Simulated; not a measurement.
Entries from a set of simulations; values are calculated unless marked as measured.

## Glassy 71SiO2-17Al2O3-4Li2O-4ZnO-4Gd2O3 (mol %) (81 atoms) in motion

The cell holds 81 atoms: 17 Si, 8 Al, 2 Li, 1 Zn, 2 Gd and 51 O. Its edges and angles: a = 10.138 Å, b = 10.138 Å, c = 10.138 Å, α = 90.0°, β = 90.0°, γ = 90.0°. 81 atoms (17 Si, 8 Al, 2 Li, 1 Zn, 2 Gd, 51 O) placed at random at 2.84 g/cm^3, melted at 4000 K for 10 ps at fixed volume with the Morse and Coulomb pair potential with partial charges (Pedone, Malavasi, Menziani, Cormack and Segre, J. Phys. Chem. B 110, 11780 (2006)). Quenched from 4000 K to 300 K at 50 K/ps and fixed volume, held 10 ps at zero pressure.

```
method                                                       : Kohn-Sham DFT, PBE, PAW (set soft_2), plane waves
program                                                      : unnamed code
settings of one run                                          : cutoff 420 eV, 1×1×1 k-mesh, Fermi-Dirac occupations, smearing width 0.05 eV, collinear spin, starting moments on Gd, summing to 14 μB
cost                                                         : 2 runs, 43 min in all on 4 threads of Arm Neoverse N1, shared host (the runs of this entry)
notes                                                        : In doubt: warnings of the run leave room for a lower electronic state (in some of the runs), so energies may not be the lowest and differences between runs may mislead. The run is spin-polarised, with a total moment of 14.00 μB a cell (absolute 14.06). One k-point samples the zone, so gaps and level spacings can miss the band edges. The program’s warnings: minimisation begun and stability check not made. The run spans 0.07 ps, too short for its means to be equilibrium values. The highest filled and lowest empty levels differ by 2.36 eV (at Γ alone); [rest of the remark cut]
mean temperature, second half                                : 741 K
temperature swing, second half                               : 49.83 K
slope of the conserved energy against time, by least squares : 0.0502 meV/atom/ps
free energy per atom                                         : -821.3211 eV/atom
pressure                                                     : 3.793 GPa
r.m.s. force component                                       : 1.396 eV/Å
spacing of highest filled and lowest empty level             : 2.364 eV
wall time of the 2 DFT runs                                  : 43 min
```

Over the second half of 70 fs the temperature averages 741 K, rising from about 678 to 767 K (means over the first and last quarter of that half). The conserved energy stays within 0.20 meV/atom, peak to peak. The mean temperature of 741 K lies well off the 900 K of the input, so the thermostat hasn't yet brought the run to equilibrium.

[Logs are printed without paths, hosts, clocks, repeated set-up lines and the standing remarks that a program may print on its own settings, such as how far it seeks lower states.]

[Hosts, paths, dates, database ids (printed as entryN), source tags and the programs' standing remarks are cut or masked in the printed files.]
